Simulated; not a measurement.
## A vacancy of Ge at several sites of amorphous Si0.7Ge0.3 (77 atoms)

Aim: make a vacancy of Ge at several sites of amorphous Si0.7Ge0.3 (77 atoms), relax each, and compare their energies.

Calculated with an electronic-structure code; Kohn-Sham DFT, PBE, PAW (set soft_2), plane waves.

## 1. The structure

The cell holds 77 atoms: 54 Si and 23 Ge. Its edges and angles: a = 11.826 Å, b = 11.826 Å, c = 11.826 Å, α = 90.0°, β = 90.0°, γ = 90.0°. 77 atoms (54 Si, 23 Ge) placed at random at 3.2 g/cm³, melted at 3500 K for 10 ps at fixed volume with the Tersoff potential (Tersoff, Phys. Rev. B 39, 5566 (1989)). Quenched from 3500 K to 500 K at 20 K/ps and fixed volume, annealed at 1200 K for 50 ps, held 5 ps, then minimised at fixed cell.

What the set-up can't give: The quench rate of 20 K/ps is orders of magnitude faster than experiment, which tends to freeze in extra defects. The starting topology of bonds comes from the classical model, and needn't be the one that DFT or experiment would give. The Brillouin zone is sampled at Γ only, in a cell whose shortest periodic width is 12 Å.

## 2. Single point at the start

A single point comes first, to see the forces before anything moves.

input.yaml reads:

```yaml
crystal:
  lattice:
    - [11.8258, 0.0, 0.0]
    - [0.0, 11.8258, 0.0]
    - [0.0, 0.0, 11.8258]
  atoms:
    - { symbol: Si, position: [0.06537, 0.45636, 0.68768] }
    - { symbol: Si, position: [0.84203, 0.85277, 0.91965] }
    - { symbol: Si, position: [0.65719, 0.35276, 0.08507] }
    - { symbol: Si, position: [0.56235, 0.1988, 0.6302] }
    - { symbol: Si, position: [0.69934, 0.71698, 0.90521] }
    - { symbol: Si, position: [0.77285, 0.50644, 0.14015] }
    - { symbol: Si, position: [0.97126, 0.03158, 0.61043] }
    - { symbol: Si, position: [0.75027, 0.5803, 0.32833] }
    - { symbol: Si, position: [0.65686, 0.02468, 0.67553] }
    - { symbol: Si, position: [0.08271, 0.96883, 0.34062] }
    - { symbol: Si, position: [0.65298, 0.24287, 0.25457] }
    - { symbol: Si, position: [0.31187, 0.68054, 0.65448] }
    - { symbol: Si, position: [0.08504, 0.12014, 0.47071] }
    - { symbol: Si, position: [0.1604, 0.41675, 0.99236] }
    - { symbol: Si, position: [0.60078, 0.05696, 0.00158] }
    - { symbol: Si, position: [0.50628, 0.23757, 0.99703] }
    - { symbol: Si, position: [0.29088, 0.18928, 0.75227] }
    - { symbol: Si, position: [0.1136, 0.96608, 0.84483] }
    - { symbol: Si, position: [0.36118, 0.87234, 0.62792] }
    - { symbol: Si, position: [0.46194, 0.25974, 0.30808] }
    - { symbol: Si, position: [0.91492, 0.39809, 0.56134] }
    - { symbol: Si, position: [0.37632, 0.60334, 0.18884] }
    - { symbol: Si, position: [0.04105, 0.67723, 0.12366] }
    - { symbol: Si, position: [0.63072, 0.72206, 0.52745] }
    - { symbol: Si, position: [0.09966, 0.61756, 0.40389] }
    - { symbol: Si, position: [0.79168, 0.60547, 0.77278] }
    - { symbol: Si, position: [0.59106, 0.52544, 0.45936] }
    - { symbol: Si, position: [0.8191, 0.69922, 0.59953] }
    - { symbol: Si, position: [0.56135, 0.83697, 0.37609] }
    - { symbol: Si, position: [0.14921, 0.94307, 0.03847] }
    - { symbol: Si, position: [0.88583, 0.80682, 0.11954] }
    - { symbol: Si, position: [0.39484, 0.61938, 0.83293] }
    - { symbol: Si, position: [0.97614, 0.57206, 0.8412] }
    - { symbol: Si, position: [0.99681, 0.97438, 0.15828] }
    - { symbol: Si, position: [0.19604, 0.32272, 0.1666] }
    - { symbol: Si, position: [0.1744, 0.42648, 0.35667] }
    - { symbol: Si, position: [0.70876, 0.69018, 0.09965] }
    - { symbol: Si, position: [0.00511, 0.8036, 0.42077] }
    - { symbol: Si, position: [0.15034, 0.74879, 0.97582] }
    - { symbol: Si, position: [0.01096, 0.78391, 0.82596] }
    - { symbol: Si, position: [0.48487, 0.46181, 0.7494] }
    - { symbol: Si, position: [0.40023, 0.5141, 0.56749] }
    - { symbol: Si, position: [0.89446, 0.13348, 0.1046] }
    - { symbol: Si, position: [0.73683, 0.01515, 0.86086] }
    - { symbol: Si, position: [0.8595, 0.15977, 0.90869] }
    - { symbol: Si, position: [0.55597, 0.85118, 0.66354] }
    - { symbol: Si, position: [0.983, 0.8217, 0.62439] }
    - { symbol: Si, position: [0.22521, 0.40561, 0.55425] }
    - { symbol: Si, position: [0.01191, 0.12984, 0.78925] }
    - { symbol: Si, position: [0.74607, 0.31967, 0.9095] }
    - { symbol: Si, position: [0.43399, 0.15037, 0.47333] }
    - { symbol: Si, position: [0.35941, 0.20629, 0.14234] }
    - { symbol: Si, position: [0.4633, 0.27012, 0.79962] }
    - { symbol: Si, position: [0.71214, 0.07185, 0.17364] }
    - { symbol: Ge, position: [0.96905, 0.49631, 0.05056] }
    - { symbol: Ge, position: [0.11919, 0.64881, 0.60939] }
    - { symbol: Ge, position: [0.53658, 0.73403, 0.20102] }
    - { symbol: Ge, position: [0.77869, 0.23462, 0.41673] }
    - { symbol: Ge, position: [0.20762, 0.70491, 0.2517] }
    - { symbol: Ge, position: [0.28037, 0.58795, 0.99656] }
    - { symbol: Ge, position: [0.43933, 0.94001, 0.95459] }
    - { symbol: Ge, position: [0.13096, 0.30298, 0.8164] }
    - { symbol: Ge, position: [0.72394, 0.94866, 0.34199] }
    - { symbol: Ge, position: [0.99293, 0.28971, 0.39509] }
    - { symbol: Ge, position: [0.6952, 0.36328, 0.56231] }
    - { symbol: Ge, position: [0.90188, 0.57143, 0.4638] }
    - { symbol: Ge, position: [0.98574, 0.30212, 0.17835] }
    - { symbol: Ge, position: [0.26603, 0.90477, 0.29249] }
    - { symbol: Ge, position: [0.52052, 0.77637, 0.8488] }
    - { symbol: Ge, position: [0.25549, 0.20494, 0.55371] }
    - { symbol: Ge, position: [0.68848, 0.43756, 0.75768] }
    - { symbol: Ge, position: [0.4031, 0.94663, 0.44212] }
    - { symbol: Ge, position: [0.30702, 0.98909, 0.78945] }
    - { symbol: Ge, position: [0.78601, 0.04985, 0.51823] }
    - { symbol: Ge, position: [0.32238, 0.00484, 0.11796] }
    - { symbol: Ge, position: [0.4001, 0.45786, 0.345] }
    - { symbol: Ge, position: [0.83408, 0.77664, 0.31498] }
kpoints:
  mp_grid: { grid: [1, 1, 1] }
hamiltonian:
  xc: pbe
scf:
  occupations: { method: gaussian, width: 0.05 }
output:
  forces: true
```

The run is started by

```sh
$ dft run input.yaml --threads 4 --pin off --max-ram 8192MiB --backend cpu --events-out ev --progress --plain --runs-dir out
```

Numbers of over 12 decimals in the logs are rounded to 6 here.

Log:

```text
[...]
Pseudopotentials: kind: paw
Pseudopotential: Si, paw, valence charge 4, recommended cutoff 420 eV (normal), Si.paw
Pseudopotential: Ge, paw, valence charge 14, recommended cutoff 420 eV (normal), Ge.paw
[...]
Crystal: 77 atoms, lattice volume = 1653.833 Å³
Basis set: ecut = 420 eV, 32423 PW (Γ), exchange–correlation on 160×160×160 points (8 copies of the dense FFT grid, shifted against one another)
Bands: 346, of which v1, the nominal top of the filled ones, is band 269 counted from 1 (268 counted from 0)
Symmetry: 1 space group operations
Space group: P1 (ITA 1), of the structure as read, at distance tolerance 1.2e-4 Å
k-points: 1
[...]
Initial density: superposition of atomic densities (neutral atoms: chi_scale 0, normalization atom), corrected by the library's trained network
Initial wavefunctions: pseudopotential atomic-orbital guess
[...]
SCF iter   1: F=—  HF=-133095.202966 eV  |F-HF|=—  |Δ(HF+E_count)|=         —  Δρ=3.88e-3  dr2=6.13e-1  ethr=1.77e-3  ⟨swp⟩=6.0  Hψ=1400  notcnv=0  defer=20
preconditioner: auto → LDOS  [insulator: Δε(μ)=0.080 eV  Ē_g=7.519 eV  σ=0.050 eV  W_gap=0.74  n_scr=340 (ndim 8)  ℏωp=16.0 eV  f_vac=0.012  D(μ)=25.87/eV (n_scr^D=146)  ε∞_Penn≈5.5  β→1.0]
SCF iter   2: F=—  HF=-133095.140216 eV  |F-HF|=—  |Δ(HF+E_count)|=   6.28e-2  Δρ=2.04e-3  dr2=1.97e-1  ethr=1.14e-4  ⟨swp⟩=2.0  Hψ=523  notcnv=0  defer=70
SCF iter   3: F=—  HF=-133095.099927 eV  |F-HF|=—  |Δ(HF+E_count)|=   4.03e-2  Δρ=6.50e-4  dr2=2.60e-2  ethr=3.67e-5  ⟨swp⟩=2.0  Hψ=482  notcnv=0  defer=70
SCF iter   4: F=—  HF=-133095.097007 eV  |F-HF|=—  |Δ(HF+E_count)|=   2.92e-3  Δρ=2.52e-4  dr2=3.38e-3  ethr=4.83e-6  ⟨swp⟩=2.0  Hψ=373  notcnv=0  defer=36
automatic band count: iteration 4 solves 312 bands in place of 346: the levels show a gap, and the empty bands left out lie too high to hold charge; the band table lists the bands solved (type scf.n_extra_bands for more)
SCF iter   5: F=—  HF=-133095.096632 eV  |F-HF|=—  |Δ(HF+E_count)|=   3.74e-4  Δρ=1.09e-4  dr2=6.16e-4  ethr=6.29e-7  ⟨swp⟩=4.0  Hψ=811  notcnv=0  defer=70
automatic band count: iteration 5 solves 346 bands in place of 312: the levels no longer show a gap clear of their residuals, so the SCF keeps every band
SCF iter   6: F=—  HF=-133095.096528 eV  |F-HF|=—  |Δ(HF+E_count)|=   1.04e-4  Δρ=3.91e-5  dr2=6.97e-5  ethr=1.15e-7  ⟨swp⟩=2.0  Hψ=649  notcnv=0  defer=70
SCF iter   7: F=—  HF=-133095.096904 eV  |F-HF|=—  |Δ(HF+E_count)|=   3.76e-4  Δρ=1.74e-5  dr2=1.36e-5  ethr=1.30e-8  ⟨swp⟩=2.0  Hψ=525  notcnv=0  defer=70
SCF iter   8: F=—  HF=-133095.096904 eV  |F-HF|=—  |Δ(HF+E_count)|=   4.59e-8  Δρ=7.62e-6  dr2=3.24e-6  ethr=2.53e-9  ⟨swp⟩=2.0  Hψ=525  notcnv=0  defer=70
SCF iter   9: F=—  HF=-133095.096904 eV  |F-HF|=—  |Δ(HF+E_count)|=   2.58e-7  Δρ=3.68e-6  dr2=8.55e-7  ethr=6.02e-10  ⟨swp⟩=2.0  Hψ=525  notcnv=0  defer=70
SCF iter  10: F=—  HF=-133095.096904 eV  |F-HF|=—  |Δ(HF+E_count)|=   9.77e-8  Δρ=1.89e-6  dr2=2.03e-7  ethr=1.59e-10  ⟨swp⟩=2.0  Hψ=383  notcnv=0  defer=70
SCF iter  11: F=-133095.096904 eV  HF=-133095.096904 eV  |F-HF|=3.35e-8  |Δ(HF+E_count)|=   1.58e-8  Δρ=9.73e-7  dr2=4.67e-8  ethr=1.86e-11  ⟨swp⟩=4.0  Hψ=937  notcnv=0
SCF 1 converged in 11 iterations: F = -133095.096904 eV  dr2 = 4.67e-8
[...]
SCF converged after 11 iterations
Free energy (F): -133095.096904 eV
Harris-Foulkes:  -133095.096904 eV  (|F-HF|=3.35e-8)
Internal energy: -133095.041357 eV  (E = F + TS)
E sigma→0 (E₀):  -133095.069130 eV
Entropy (-TS):   -0.055547 eV (-0.721 meV/atom)
Fermi energy:    6.719756 eV
--- Per-component energies (eV) ---
[...]
Σ components = -133095.096904   (vs F -133095.096904, Δ=0.00e0)
--- Forces (eV/Å), atoms counted from 1 ---
  atom   1  Si    -0.19715354    -0.11705290     0.54646657
  atom   2  Si     0.10145277    -0.09288047     0.29300824
  atom   3  Si    -0.07484871    -0.11467209    -0.18840287
  atom   4  Si    -0.06993424    -0.12842287     0.33757093
[...]
atom  77  Ge    -0.21953186    -0.45771532     0.34218626
  max |Σ_I F_I| component: 3.93e-5 eV/Å
```

It took 17 s on 4 threads of Arm Neoverse V1, shared host; peak memory 1.9 GiB.

The column dr2 measures how far the density is from self-consistency, as an energy; F and HF (Harris–Foulkes) agree once it is small.

The r.m.s. force at the start is 0.25 eV/Å.

## 3. Relaxation

The atoms are relaxed in the fixed cell, aiming at the force tolerance of the input.

input.yaml reads:

```yaml
crystal:
  lattice:
    - [11.8258, 0.0, 0.0]
    - [0.0, 11.8258, 0.0]
    - [0.0, 0.0, 11.8258]
  atoms:
    [... the 77 atom lines of step 2 ...]
kpoints:
  mp_grid: { grid: [1, 1, 1] }
hamiltonian:
  xc: pbe
scf:
  occupations: { method: gaussian, width: 0.05 }
output:
  forces: true
relax:
  f_tol: 0.05
  max_steps: 120
```

Log:

```text
[...]
Crystal: 77 atoms, lattice volume = 1653.833 Å³
Basis set: ecut = 420 eV, 32423 PW (Γ), exchange–correlation on 160×160×160 points (8 copies of the dense FFT grid, shifted against one another)
Bands: 346, of which v1, the nominal top of the filled ones, is band 269 counted from 1 (268 counted from 0)
Symmetry: 1 space group operations
[...]
k-points: 1
[...]
SCF iter   1: F=—  HF=-133095.202965 eV  |F-HF|=—  |Δ(HF+E_count)|=         —  Δρ=3.88e-3  dr2=6.13e-1  ethr=1.77e-3  ⟨swp⟩=6.0  Hψ=1400  notcnv=0  defer=20
[...]
SCF iter   7: F=-133095.096895 eV  HF=-133095.096904 eV  |F-HF|=9.01e-6  |Δ(HF+E_count)|=   6.10e-6  Δρ=1.70e-5  dr2=1.33e-5  ethr=1.16e-8  ⟨swp⟩=3.0  Hψ=869  notcnv=0
SCF 1 converged in 7 iterations: F = -133095.096895 eV  dr2 = 1.33e-5
[...]
relax step   1: F+E_penalty+E_count = -133095.09689524 eV  Δ(F+E_penalty+E_count) = +0.000e0 eV  max|allowed force component| = 7.825e-1 eV/Å  Δτ_max = 0.0000 Å  (7 SCF iters, dr2 threshold 6.25e-5 eV, accepted)
[...]
relax step   2: F+E_penalty+E_count = -133095.95791843 eV  Δ(F+E_penalty+E_count) = -8.610e-1 eV  max|allowed force component| = 4.142e-1 eV/Å  Δτ_max = 0.1705 Å  (6 SCF iters, dr2 threshold 3.83e-5 eV, accepted)
[...]
relax step   3: F+E_penalty+E_count = -133096.22185288 eV  Δ(F+E_penalty+E_count) = -2.639e-1 eV  max|allowed force component| = 3.711e-1 eV/Å  Δτ_max = 0.1949 Å  (7 SCF iters, dr2 threshold 1.07e-5 eV, accepted)
relax step   4: F+E_penalty+E_count = -133096.37835650 eV  Δ(F+E_penalty+E_count) = -1.565e-1 eV  max|allowed force component| = 2.981e-1 eV/Å  Δτ_max = 0.1938 Å  (6 SCF iters, dr2 threshold 3.86e-5 eV, accepted)
relax step   5: F+E_penalty+E_count = -133096.51124931 eV  Δ(F+E_penalty+E_count) = -1.329e-1 eV  max|allowed force component| = 1.645e-1 eV/Å  Δτ_max = 0.1952 Å  (6 SCF iters, dr2 threshold 5.73e-5 eV, accepted)
relax step   6: F+E_penalty+E_count = -133096.65628548 eV  Δ(F+E_penalty+E_count) = -1.450e-1 eV  max|allowed force component| = 3.026e-1 eV/Å  Δτ_max = 0.2000 Å  (7 SCF iters, dr2 threshold 8.24e-6 eV, accepted)
relax step   7: F+E_penalty+E_count = -133096.83662556 eV  Δ(F+E_penalty+E_count) = -1.803e-1 eV  max|allowed force component| = 3.846e-1 eV/Å  Δτ_max = 0.1962 Å  (6 SCF iters, dr2 threshold 2.79e-5 eV, accepted)
relax step   8: F+E_penalty+E_count = -133097.03857722 eV  Δ(F+E_penalty+E_count) = -2.020e-1 eV  max|allowed force component| = 5.281e-1 eV/Å  Δτ_max = 0.1949 Å  (6 SCF iters, dr2 threshold 1.00e-4 eV, accepted)
relax step   9: F+E_penalty+E_count = -133097.24559371 eV  Δ(F+E_penalty+E_count) = -2.070e-1 eV  max|allowed force component| = 6.419e-1 eV/Å  Δτ_max = 0.1947 Å  (5 SCF iters, dr2 threshold 1.00e-4 eV, accepted)
relax step  10: F+E_penalty+E_count = -133097.44771690 eV  Δ(F+E_penalty+E_count) = -2.021e-1 eV  max|allowed force component| = 4.654e-1 eV/Å  Δτ_max = 0.1947 Å  (5 SCF iters, dr2 threshold 1.00e-4 eV, accepted)
relax step  11: F+E_penalty+E_count = -133097.59569837 eV  Δ(F+E_penalty+E_count) = -1.480e-1 eV  max|allowed force component| = 3.393e-1 eV/Å  Δτ_max = 0.1981 Å  (5 SCF iters, dr2 threshold 1.00e-4 eV, accepted)
relax step  12: F+E_penalty+E_count = -133097.68142072 eV  Δ(F+E_penalty+E_count) = -8.572e-2 eV  max|allowed force component| = 3.502e-1 eV/Å  Δτ_max = 0.1949 Å  (5 SCF iters, dr2 threshold 6.05e-5 eV, accepted)
relax step  13: F+E_penalty+E_count = -133097.76492326 eV  Δ(F+E_penalty+E_count) = -8.350e-2 eV  max|allowed force component| = 1.713e-1 eV/Å  Δτ_max = 0.1949 Å  (6 SCF iters, dr2 threshold 6.52e-5 eV, accepted)
relax step  14: F+E_penalty+E_count = -133097.78787876 eV  Δ(F+E_penalty+E_count) = -2.296e-2 eV  max|allowed force component| = 9.539e-2 eV/Å  Δτ_max = 0.1070 Å  (6 SCF iters, dr2 threshold 7.02e-6 eV, accepted)
[...]
relax step  15: F+E_penalty+E_count = -133097.79504250 eV  Δ(F+E_penalty+E_count) = -7.164e-3 eV  max|allowed force component| = 3.982e-2 eV/Å  Δτ_max = 0.0351 Å  (8 SCF iters, accepted)
SCF converged after 8 iterations
Free energy (F): -133097.795043 eV
[...]
Internal energy: -133097.794923 eV  (E = F + TS)
E sigma→0 (E₀):  -133097.794983 eV
Entropy (-TS):   -0.000119 eV (-0.002 meV/atom)
Fermi energy:    6.696175 eV
[...]
--- Forces (eV/Å), atoms counted from 1 ---
  atom   1  Si    -0.03079872    -0.00465891    -0.00754041
  atom   2  Si     0.00073991    -0.00995956     0.00895732
  atom   3  Si    -0.00395009     0.00481058    -0.00180899
  atom   4  Si     0.00112193     0.00905377    -0.00179342
  atom   5  Si    -0.00271862     0.00352809     0.00843801
  atom   6  Si     0.00919123    -0.00109483     0.00184285
  atom   7  Si     0.00067770     0.00211751     0.00140609
  atom   8  Si    -0.02384962    -0.00512936    -0.01041081
  atom   9  Si     0.00259180     0.00000548     0.00683118
  atom  10  Si     0.00202471     0.00363700    -0.00410011
  atom  11  Si    -0.00038881     0.00574266    -0.00314246
  atom  12  Si    -0.00217551    -0.00754980     0.00215472
  atom  13  Si     0.00519079    -0.00670956    -0.00299015
  atom  14  Si     0.01544884    -0.00757063     0.01224187
[...]
atom  76  Ge     0.00627315     0.01037685     0.02376888
  atom  77  Ge    -0.00748000    -0.00658951     0.00955520
  max |Σ_I F_I| component: 4.98e-5 eV/Å
--- Relaxed structure (15 steps of the walk, 15 accepted, 0 SCFs on fresh bases) ---
  F+E_penalty+E_count = -133097.79504250 eV   max|allowed force component| = 3.982e-2 eV/Å
  atoms:
    - { symbol: Si, position: [0.038212, 0.452983, 0.710864] }
    - { symbol: Si, position: [0.851947, 0.866485, 0.921462] }
    - { symbol: Si, position: [0.664408, 0.354496, 0.074737] }
    - { symbol: Si, position: [0.555441, 0.196564, 0.638997] }
[...]
- { symbol: Ge, position: [0.834493, 0.777879, 0.320865] }
```

It took 2.7 min on 4 threads; peak memory 1.9 GiB.

The relaxation converged after 15 steps, 2.70 eV below its start, with a largest force component of 0.040 eV/Å.

(Continued in part 2 of 3.)

[Logs are printed without paths, hosts, clocks, repeated set-up lines and the standing remarks that a program may print on its own settings, such as how far it seeks lower states.]

[Hosts, paths, dates, database ids (printed as entryN), source tags and the programs' standing remarks are cut or masked in the printed files.]
